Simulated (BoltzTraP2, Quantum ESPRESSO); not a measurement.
# Carriers in ZnO (zincite), part 3 of 4

Wanted: the gap, valleys, effective masses and constant-relaxation-time transport of ZnO (zincite).

Quantum ESPRESSO 7.5; DFT PBE, scalar-relativistic, plane waves, PseudoDojo norm-conserving pseudopotentials.

So far, gap on the ground-state mesh (eV): step 2 (a first look on a coarse mesh) 0.871; step 3 (ground state) 0.872.

### Step 4. Band mesh and path

A mesh of 24×24×12 points at fixed density shows where the extrema lie and feeds the interpolation.

nscf.in reads:

```
&control
  verbosity = 'high'
   calculation = 'nscf'
   prefix = 'x'
   outdir = './tmp'
   pseudo_dir = './pseudo'
/
&system
  nbnd = 36
   ibrav = 0
   nat = 4
   ntyp = 2
   ecutwfc = 84.0
   occupations = 'fixed'
/
&electrons
  diago_full_acc = .true.
  diago_thr_init = 1.0d-9
   conv_thr = 1.0d-12
   mixing_beta = 0.7
   electron_maxstep = 100
/
ATOMIC_SPECIES
 Zn     65.3800  Zn.upf
 O      15.9990  O.upf
CELL_PARAMETERS angstrom
     3.249308000    0.000000000    0.000000000
    -1.624654000    2.813983000    0.000000000
     0.000000000    0.000000000    5.205709000
ATOMIC_POSITIONS crystal
 Zn     0.333333000   0.666667000   0.500000000
 Zn     0.666667000   0.333333000   0.000000000
 O      0.666667000   0.333333000   0.379010000
 O      0.333333000   0.666667000   0.879010000
K_POINTS automatic
 24 24 12 0 0 0
```

On the command line:

```console
OMP_NUM_THREADS=1 mpirun -n 8 pw.x -nk 8 -in nscf.in > nscf.out
```

The log of the run:

```text
[banner, memory and clock lines left out]
Program PWSCF v.7.5

     Atomic positions and unit cell read from directory:
     ./tmp/x.save/

     Message from routine setup:
     using ibrav=0 with symmetry is DISCOURAGED, use correct ibrav instead

     G-vector sticks info

     bravais-lattice index     =            0
     lattice parameter (alat)  =       6.1403  a.u.
     unit-cell volume          =     321.2098 (a.u.)^3
     number of atoms/cell      =            4
     number of atomic types    =            2
     number of electrons       =        52.00
     number of Kohn-Sham states=           36
     kinetic-energy cutoff     =      84.0000  Ry
     charge density cutoff     =     336.0000  Ry
     Exchange-correlation= PBE
                           (   1   4   3   4   0   0   0)

     celldm(1)=   6.140302  celldm(2)=   0.000000  celldm(3)=   0.000000
     celldm(4)=   0.000000  celldm(5)=   0.000000  celldm(6)=   0.000000

     crystal axes: (cart. coord. in units of alat)
               a(1) = (   1.000000   0.000000   0.000000 )
               a(2) = (  -0.500000   0.866025   0.000000 )
               a(3) = (   0.000000   0.000000   1.602098 )

     reciprocal axes: (cart. coord. in units 2 pi/alat)
               b(1) = (  1.000000  0.577350 -0.000000 )
               b(2) = (  0.000000  1.154701  0.000000 )
               b(3) = (  0.000000 -0.000000  0.624182 )

     PseudoPot. # 1 for Zn read from file:
     ./pseudo/Zn.upf
     Pseudo is Norm-conserving + core correction, Zval = 20.0
     Using radial grid of 1326 points,  6 beta functions with:
                l(1) =   0
                l(2) =   0
                l(3) =   1
                l(4) =   1
                l(5) =   2
                l(6) =   2

     PseudoPot. # 2 for O  read from file:
     ./pseudo/O.upf
     Pseudo is Norm-conserving + core correction, Zval =  6.0
     Using radial grid of  936 points,  5 beta functions with:
                l(1) =   0
                l(2) =   0
                l(3) =   1
                l(4) =   1
                l(5) =   2

     atomic species   valence    mass     pseudopotential
     Zn               20.00    65.38000     Zn( 1.00)
     O                 6.00    15.99900     O ( 1.00)

     12 Sym. Ops. (no inversion) found ( 6 have fractional translation)

   Cartesian axes

     site n.     atom                  positions (alat units)
         1        Zn     tau(   1) = (  -0.0000005   0.5773505   0.8010489  )
         2        Zn     tau(   2) = (   0.5000005   0.2886748   0.0000000  )
         3        O      tau(   3) = (   0.5000005   0.2886748   0.6072111  )
         4        O      tau(   4) = (  -0.0000005   0.5773505   1.4082599  )

   Crystallographic axes

     site n.     atom                  positions (cryst. coord.)
         1        Zn     tau(   1) = (  0.3333330  0.6666670  0.5000000  )
         2        Zn     tau(   2) = (  0.6666670  0.3333330  0.0000000  )
         3        O      tau(   3) = (  0.6666670  0.3333330  0.3790100  )
         4        O      tau(   4) = (  0.3333330  0.6666670  0.8790100  )

     number of k points=   427
                       cart. coord. in units 2pi/alat
        k(    1) = (   0.0000000   0.0000000   0.0000000), wk =   0.0002894
        k(    2) = (   0.0000000   0.0000000   0.0520151), wk =   0.0005787
        k(    3) = (   0.0000000   0.0000000   0.1040303), wk =   0.0005787
        k(    4) = (   0.0000000   0.0000000   0.1560454), wk =   0.0005787
        k(    5) = (   0.0000000   0.0000000   0.2080605), wk =   0.0005787
        k(    6) = (   0.0000000   0.0000000   0.2600757), wk =   0.0005787
        [...]

                       cryst. coord.
        k(    1) = (   0.0000000   0.0000000   0.0000000), wk =   0.0002894
        k(    2) = (   0.0000000   0.0000000   0.0833333), wk =   0.0005787
        k(    3) = (   0.0000000   0.0000000   0.1666667), wk =   0.0005787
        k(    4) = (   0.0000000   0.0000000   0.2500000), wk =   0.0005787
        k(    5) = (   0.0000000   0.0000000   0.3333333), wk =   0.0005787
        k(    6) = (   0.0000000   0.0000000   0.4166667), wk =   0.0005787
        [...]

     Dense  grid:    33327 G-vectors     FFT dimensions: (  36,  36,  60)

     Dynamical RAM for                 wfc:       2.29 MB

     Dynamical RAM for     wfc (w. buffer):       2.29 MB

     Dynamical RAM for           str. fact:       1.02 MB

     Dynamical RAM for           local pot:       0.00 MB

     Dynamical RAM for          nlocal pot:       3.95 MB

     Dynamical RAM for                qrad:       2.94 MB

     Dynamical RAM for          rho,v,vnew:       3.31 MB

     Dynamical RAM for           G-vectors:       2.16 MB

     Dynamical RAM for          h,s,v(r/c):       0.24 MB

     Dynamical RAM for          <psi|beta>:       0.03 MB

     Dynamical RAM for                 psi:       4.59 MB

     Dynamical RAM for                hpsi:       4.59 MB

     Dynamical RAM for      wfcinit/wfcrot:       4.62 MB

     The potential is recalculated from file :
     ./tmp/x.save/charge-density

     Starting wfcs are   28 randomized atomic wfcs +    8 random wfcs

     Band Structure Calculation
     Davidson diagonalization with overlap

     Computing kpt #:     1  of    54 on this pool

     Computing kpt #:     2  of    54 on this pool

     Computing kpt #:     3  of    54 on this pool

     Computing kpt #:     4  of    54 on this pool

     Computing kpt #:     5  of    54 on this pool

     Computing kpt #:     6  of    54 on this pool

     Computing kpt #:     7  of    54 on this pool

     Computing kpt #:     8  of    54 on this pool

     Computing kpt #:     9  of    54 on this pool

     Computing kpt #:    10  of    54 on this pool

     Computing kpt #:    11  of    54 on this pool

     Computing kpt #:    12  of    54 on this pool

     Computing kpt #:    13  of    54 on this pool

     Computing kpt #:    14  of    54 on this pool

     Computing kpt #:    15  of    54 on this pool

     Computing kpt #:    16  of    54 on this pool

[...]
Computing kpt #:    47  of    54 on this pool

     Computing kpt #:    48  of    54 on this pool

     Computing kpt #:    49  of    54 on this pool

     Computing kpt #:    50  of    54 on this pool

     Computing kpt #:    51  of    54 on this pool

     Computing kpt #:    52  of    54 on this pool

     Computing kpt #:    53  of    54 on this pool

     Computing kpt #:    54  of    54 on this pool

     ethr =  1.00E-09,  avg # of iterations = 19.6

     End of band structure calculation

          k = 0.0000 0.0000 0.0000 (  4127 PWs)   bands (ev):

  -113.7600-113.7598 -67.9505 -67.9473 -67.9469 -67.9469 -67.9464 -67.9464
    -8.3002  -7.5669   3.9820   3.9820   4.0214   4.1228   4.1772   4.1772
     5.1199   5.1199   5.3321   5.3321   5.6119   8.8825   8.8825   9.6167
     9.6851   9.6851  10.5568  14.9787  17.9855  22.6179  22.6181  23.8790
    23.8865  23.8866  26.2564  27.8899

          k = 0.0000 0.0000 0.0520 (  4151 PWs)   bands (ev):

  -113.7600-113.7598 -67.9505 -67.9474 -67.9469 -67.9469 -67.9464 -67.9464
    -8.2883  -7.5800   3.9836   3.9836   4.0084   4.0821   4.1719   4.1719
     5.1250   5.1250   5.3301   5.3302   5.7018   8.8965   8.8965   9.4302
     9.6718   9.6719  10.7662  14.9181  18.0392  22.6175  22.6176  23.5969
    23.8329  23.8330  26.3703  27.9661

          k = 0.0000 0.0000 0.1040 (  4181 PWs)   bands (ev):

  -113.7600-113.7598 -67.9503 -67.9475 -67.9469 -67.9469 -67.9464 -67.9464
    -8.2535  -7.6185   3.9722   3.9887   3.9888   3.9891   4.1570   4.1570
     5.1395   5.1395   5.3241   5.3241   5.9391   8.9375   8.9375   9.0708
     9.6328   9.6328  11.1903  14.7423  18.1989  22.6207  22.6208  22.9303
    23.6879  23.6880  26.6112  28.1870

          k = 0.0000 0.0000 0.1560 (  4151 PWs)   bands (ev):

  -113.7599-113.7598 -67.9501 -67.9478 -67.9469 -67.9469 -67.9464 -67.9464
    -8.1977  -7.6793   3.8922   3.9203   3.9979   3.9979   4.1346   4.1347
     5.1618   5.1619   5.3131   5.3131   6.2678   8.6776   9.0025   9.0025
     9.5704   9.5704  11.6796  14.4658  18.4619  22.1232  22.6388  22.6389
    23.4879  23.4880  26.8911  28.5319

     [... levels at further points cut ...]
          k = 0.3333 0.5774-0.3121 (  4194 PWs)   bands (ev):

  -113.7598-113.7597 -67.9494 -67.9494 -67.9480 -67.9480 -67.9475 -67.9475
    -7.4389  -7.4388   3.9676   3.9676   4.2005   4.2005   4.7363   4.7363
     5.1330   5.1330   5.6517   5.6517   5.9793   5.9793   7.0191   7.0192
     8.4734   8.4735  17.7389  17.7389  17.7802  17.7803  18.5525  18.5525
    25.4509  25.4509  25.7348  25.7349

     highest occupied, lowest unoccupied level (ev):     9.6851   10.5568

     XML data file, pseudopotentials, collected wavefunctions
```

It took 1.7 min on 8 MPI ranks of Arm Neoverse N1, shared host; peak memory 0.08 GiB.

This step gave:

```
gap on the band mesh : 0.8717 eV
```

### Step 5. Curvature at the band edges

Central differences along 13 directions give the curvature at each extremum. Two step lengths are used, which the caption names.

bands.in, as its differences from nscf.in of step 4:

```diff
@@ -2,3 +2,3 @@
   verbosity = 'high'
-   calculation = 'nscf'
+   calculation = 'bands'
    prefix = 'x'
@@ -34,3 +34,12 @@
  O      0.333333000   0.666667000   0.879010000
-K_POINTS automatic
- 24 24 12 0 0 0
+K_POINTS crystal
+ 106
+   0.000000000  0.000000000  0.000000000 1
+   0.004137147 -0.002068574  0.000000000 1
+   0.000000000  0.003582874  0.000000000 1
+   0.000000000  0.000000000  0.006628115 1
+   0.002925405  0.001070772  0.000000000 1
+   0.002925405 -0.003996177  0.000000000 1
+   0.002925405 -0.001462703  0.004686785 1
+   0.002925405 -0.001462703 -0.004686785 1
+      [... 98 more points cut here ...]
```

On the command line:

```console
OMP_NUM_THREADS=1 mpirun -n 8 pw.x -nk 8 -in bands.in > bands.out
```

The log of the run:

```text
[banner, memory and clock lines left out]
Program PWSCF v.7.5

     Atomic positions and unit cell read from directory:
     ./tmp/x.save/

     Message from routine setup:
     using ibrav=0 with symmetry is DISCOURAGED, use correct ibrav instead

     G-vector sticks info

     bravais-lattice index     =            0
     lattice parameter (alat)  =       6.1403  a.u.
     unit-cell volume          =     321.2098 (a.u.)^3
     number of atoms/cell      =            4
     number of atomic types    =            2
     number of electrons       =        52.00
     number of Kohn-Sham states=           36
     kinetic-energy cutoff     =      84.0000  Ry
     charge density cutoff     =     336.0000  Ry
     Exchange-correlation= PBE
                           (   1   4   3   4   0   0   0)

     celldm(1)=   6.140302  celldm(2)=   0.000000  celldm(3)=   0.000000
     celldm(4)=   0.000000  celldm(5)=   0.000000  celldm(6)=   0.000000

     crystal axes: (cart. coord. in units of alat)
               a(1) = (   1.000000   0.000000   0.000000 )
               a(2) = (  -0.500000   0.866025   0.000000 )
               a(3) = (   0.000000   0.000000   1.602098 )

     reciprocal axes: (cart. coord. in units 2 pi/alat)
               b(1) = (  1.000000  0.577350 -0.000000 )
               b(2) = (  0.000000  1.154701  0.000000 )
               b(3) = (  0.000000 -0.000000  0.624182 )

     PseudoPot. # 1 for Zn read from file:
     ./pseudo/Zn.upf
     Pseudo is Norm-conserving + core correction, Zval = 20.0
     Using radial grid of 1326 points,  6 beta functions with:
                l(1) =   0
                l(2) =   0
                l(3) =   1
                l(4) =   1
                l(5) =   2
                l(6) =   2

     PseudoPot. # 2 for O  read from file:
     ./pseudo/O.upf
     Pseudo is Norm-conserving + core correction, Zval =  6.0
     Using radial grid of  936 points,  5 beta functions with:
                l(1) =   0
                l(2) =   0
                l(3) =   1
                l(4) =   1
                l(5) =   2

     atomic species   valence    mass     pseudopotential
     Zn               20.00    65.38000     Zn( 1.00)
     O                 6.00    15.99900     O ( 1.00)

     12 Sym. Ops. (no inversion) found ( 6 have fractional translation)

   Cartesian axes

     site n.     atom                  positions (alat units)
         1        Zn     tau(   1) = (  -0.0000005   0.5773505   0.8010489  )
         2        Zn     tau(   2) = (   0.5000005   0.2886748   0.0000000  )
         3        O      tau(   3) = (   0.5000005   0.2886748   0.6072111  )
         4        O      tau(   4) = (  -0.0000005   0.5773505   1.4082599  )

   Crystallographic axes

     site n.     atom                  positions (cryst. coord.)
         1        Zn     tau(   1) = (  0.3333330  0.6666670  0.5000000  )
         2        Zn     tau(   2) = (  0.6666670  0.3333330  0.0000000  )
         3        O      tau(   3) = (  0.6666670  0.3333330  0.3790100  )
         4        O      tau(   4) = (  0.3333330  0.6666670  0.8790100  )

     number of k points=   106
                       cart. coord. in units 2pi/alat
        k(    1) = (   0.0000000   0.0000000   0.0000000), wk =   0.0188679
        k(    2) = (   0.0041371  -0.0000000   0.0000000), wk =   0.0188679
        k(    3) = (   0.0000000   0.0041371   0.0000000), wk =   0.0188679
        k(    4) = (   0.0000000   0.0000000   0.0041371), wk =   0.0188679
        k(    5) = (   0.0029254   0.0029254   0.0000000), wk =   0.0188679
        k(    6) = (   0.0029254  -0.0029254   0.0000000), wk =   0.0188679
        [...]

                       cryst. coord.
        k(    1) = (   0.0000000   0.0000000   0.0000000), wk =   0.0188679
        k(    2) = (   0.0041371  -0.0020686   0.0000000), wk =   0.0188679
        k(    3) = (   0.0000000   0.0035829   0.0000000), wk =   0.0188679
        k(    4) = (   0.0000000   0.0000000   0.0066281), wk =   0.0188679
        k(    5) = (   0.0029254   0.0010708   0.0000000), wk =   0.0188679
        k(    6) = (   0.0029254  -0.0039962   0.0000000), wk =   0.0188679
        [...]

     Dense  grid:    33327 G-vectors     FFT dimensions: (  36,  36,  60)

     Dynamical RAM for                 wfc:       2.29 MB

     Dynamical RAM for     wfc (w. buffer):       2.29 MB

     Dynamical RAM for           str. fact:       1.02 MB

     Dynamical RAM for           local pot:       0.00 MB

     Dynamical RAM for          nlocal pot:       3.95 MB

     Dynamical RAM for                qrad:       2.94 MB

     Dynamical RAM for          rho,v,vnew:       3.31 MB

     Dynamical RAM for           G-vectors:       2.16 MB

     Dynamical RAM for          h,s,v(r/c):       0.24 MB

     Dynamical RAM for          <psi|beta>:       0.03 MB

     Dynamical RAM for                 psi:       4.59 MB

     Dynamical RAM for                hpsi:       4.59 MB

     Dynamical RAM for      wfcinit/wfcrot:       4.62 MB

     The potential is recalculated from file :
     ./tmp/x.save/charge-density

     Starting wfcs are   28 randomized atomic wfcs +    8 random wfcs

     Band Structure Calculation
     Davidson diagonalization with overlap

     Computing kpt #:     1  of    14 on this pool

     Computing kpt #:     2  of    14 on this pool

     Computing kpt #:     3  of    14 on this pool

     Computing kpt #:     4  of    14 on this pool

     Computing kpt #:     5  of    14 on this pool

     Computing kpt #:     6  of    14 on this pool

     Computing kpt #:     7  of    14 on this pool

     Computing kpt #:     8  of    14 on this pool

     Computing kpt #:     9  of    14 on this pool

     Computing kpt #:    10  of    14 on this pool

     Computing kpt #:    11  of    14 on this pool

     Computing kpt #:    12  of    14 on this pool

     Computing kpt #:    13  of    14 on this pool

     Computing kpt #:    14  of    14 on this pool

     ethr =  1.00E-09,  avg # of iterations = 36.7

     End of band structure calculation

          k = 0.0000 0.0000 0.0000 (  4127 PWs)   bands (ev):

  -113.7600-113.7598 -67.9505 -67.9473 -67.9469 -67.9469 -67.9464 -67.9464
    -8.3002  -7.5669   3.9820   3.9820   4.0214   4.1228   4.1772   4.1772
     5.1199   5.1199   5.3321   5.3321   5.6119   8.8825   8.8825   9.6167
     9.6851   9.6851  10.5568  14.9787  17.9855  22.6179  22.6181  23.8790
    23.8865  23.8866  26.2564  27.8899

          k = 0.0041-0.0000 0.0000 (  4127 PWs)   bands (ev):

  -113.7600-113.7598 -67.9505 -67.9473 -67.9469 -67.9469 -67.9464 -67.9464
    -8.3001  -7.5668   3.9819   3.9820   4.0214   4.1229   4.1772   4.1772
     5.1199   5.1199   5.3321   5.3321   5.6119   8.8821   8.8823   9.6166
     9.6837   9.6850  10.5584  14.9793  17.9855  22.6162  22.6182  23.8793
    23.8854  23.8868  26.2565  27.8883

          k = 0.0000 0.0041 0.0000 (  4127 PWs)   bands (ev):

  -113.7600-113.7598 -67.9505 -67.9473 -67.9469 -67.9469 -67.9464 -67.9464
    -8.3001  -7.5668   3.9819   3.9820   4.0214   4.1229   4.1772   4.1772
     5.1199   5.1199   5.3321   5.3321   5.6119   8.8820   8.8824   9.6166
     9.6837   9.6851  10.5584  14.9793  17.9855  22.6162  22.6181  23.8793
    23.8855  23.8868  26.2565  27.8884

          k = 0.0000 0.0000 0.0041 (  4127 PWs)   bands (ev):

  -113.7600-113.7598 -67.9505 -67.9473 -67.9469 -67.9469 -67.9464 -67.9464
    -8.3001  -7.5669   3.9820   3.9820   4.0213   4.1226   4.1771   4.1772
     5.1200   5.1200   5.3321   5.3321   5.6125   8.8826   8.8826   9.6152
     9.6850   9.6851  10.5584  14.9783  17.9858  22.6179  22.6181  23.8771
    23.8862  23.8863  26.2572  27.8904

     [... levels at further points cut ...]
          k = 0.0090-0.0090-0.0090 (  4139 PWs)   bands (ev):

  -113.7600-113.7598 -67.9505 -67.9473 -67.9469 -67.9469 -67.9464 -67.9464
    -8.2991  -7.5669   3.9811   3.9824   4.0216   4.1223   4.1771   4.1775
     5.1198   5.1200   5.3321   5.3326   5.6145   8.8784   8.8813   9.6081
     9.6728   9.6839  10.5787  14.9822  17.9870  22.6013  22.6192  23.8718
    23.8753  23.8871  26.2611  27.8775

     XML data file, pseudopotentials, collected wavefunctions
```

Elapsed: 30 s, on 8 MPI ranks; peak memory 0.09 GiB.

This step gave:

| Item | Value |
| --- | --- |
| gap | 0.8717 eV |
| least direct gap at the extrema | 0.8717 eV |

Principal masses from central differences at 0.008 and 0.03 1/Å; none where several bands meet, where no mass tensor could be fitted or where the gap at the point is too small for a parabola; 0.04 and 0.08 1/Å away from Γ, where the plane-wave count jumps with k. Band extrema:

```tsv
band	point	k1	k2	k3	valleys in the zone	degeneracy	E - E_VBM (eV)	direct gap there (eV)	m1 (m_e)	m2 (m_e)	m3 (m_e)	DOS mass of one valley (m_e)	conductivity mass (m_e)	non-parabolicity (1/eV)
conduction	Γ	0	0	0	1	1	0.8717	0.8717	0.153	0.153	0.154	0.153	0.153	-
valence	Γ	0	0	0	1	2	0	0.8717	-	-	-	-	-	-
```

Cartesian directions of the cell. Directional masses, by row:

```tsv
band	point	branch from the edge	offset from the edge (eV)	m along 100 (m_e)	m along 010 (m_e)	m along 001 (m_e)	m along 110 (m_e)	m along 101 (m_e)	m along 011 (m_e)	m along 111 (m_e)
conduction	Γ	1	0	0.153	0.153	0.154	0.153	0.154	0.154	0.153
valence	Γ	1	0	2.63	2.66	2.88	2.67	2.73	2.76	2.73
valence	Γ	2	0	0.173	0.171	2.88	0.171	0.333	0.327	0.25
valence	Γ	3	0.0685	2.62	2.61	0.169	2.62	0.316	0.316	0.446
```

Band alignment, in eV, zero at the valence-band maximum:

```tsv
	energy (eV)
conduction Γ	0.87
valence Γ	0.00
valence Γ	0.00
valence Γ	-0.07
```

The refined gap is 0.872 eV, within a few meV of the value on the ground-state mesh.

(Part 3 of 4 ends here.)

[Launcher and loader lines and one remark on files are left out of these logs.]

[Logs are printed without paths, hosts, clocks, repeated set-up lines and the standing remarks that a program may print on its own settings, such as how far it seeks lower states.]

[Hosts, paths, dates, database ids (printed as entryN), source tags and the programs' standing remarks are cut or masked in the printed files.]
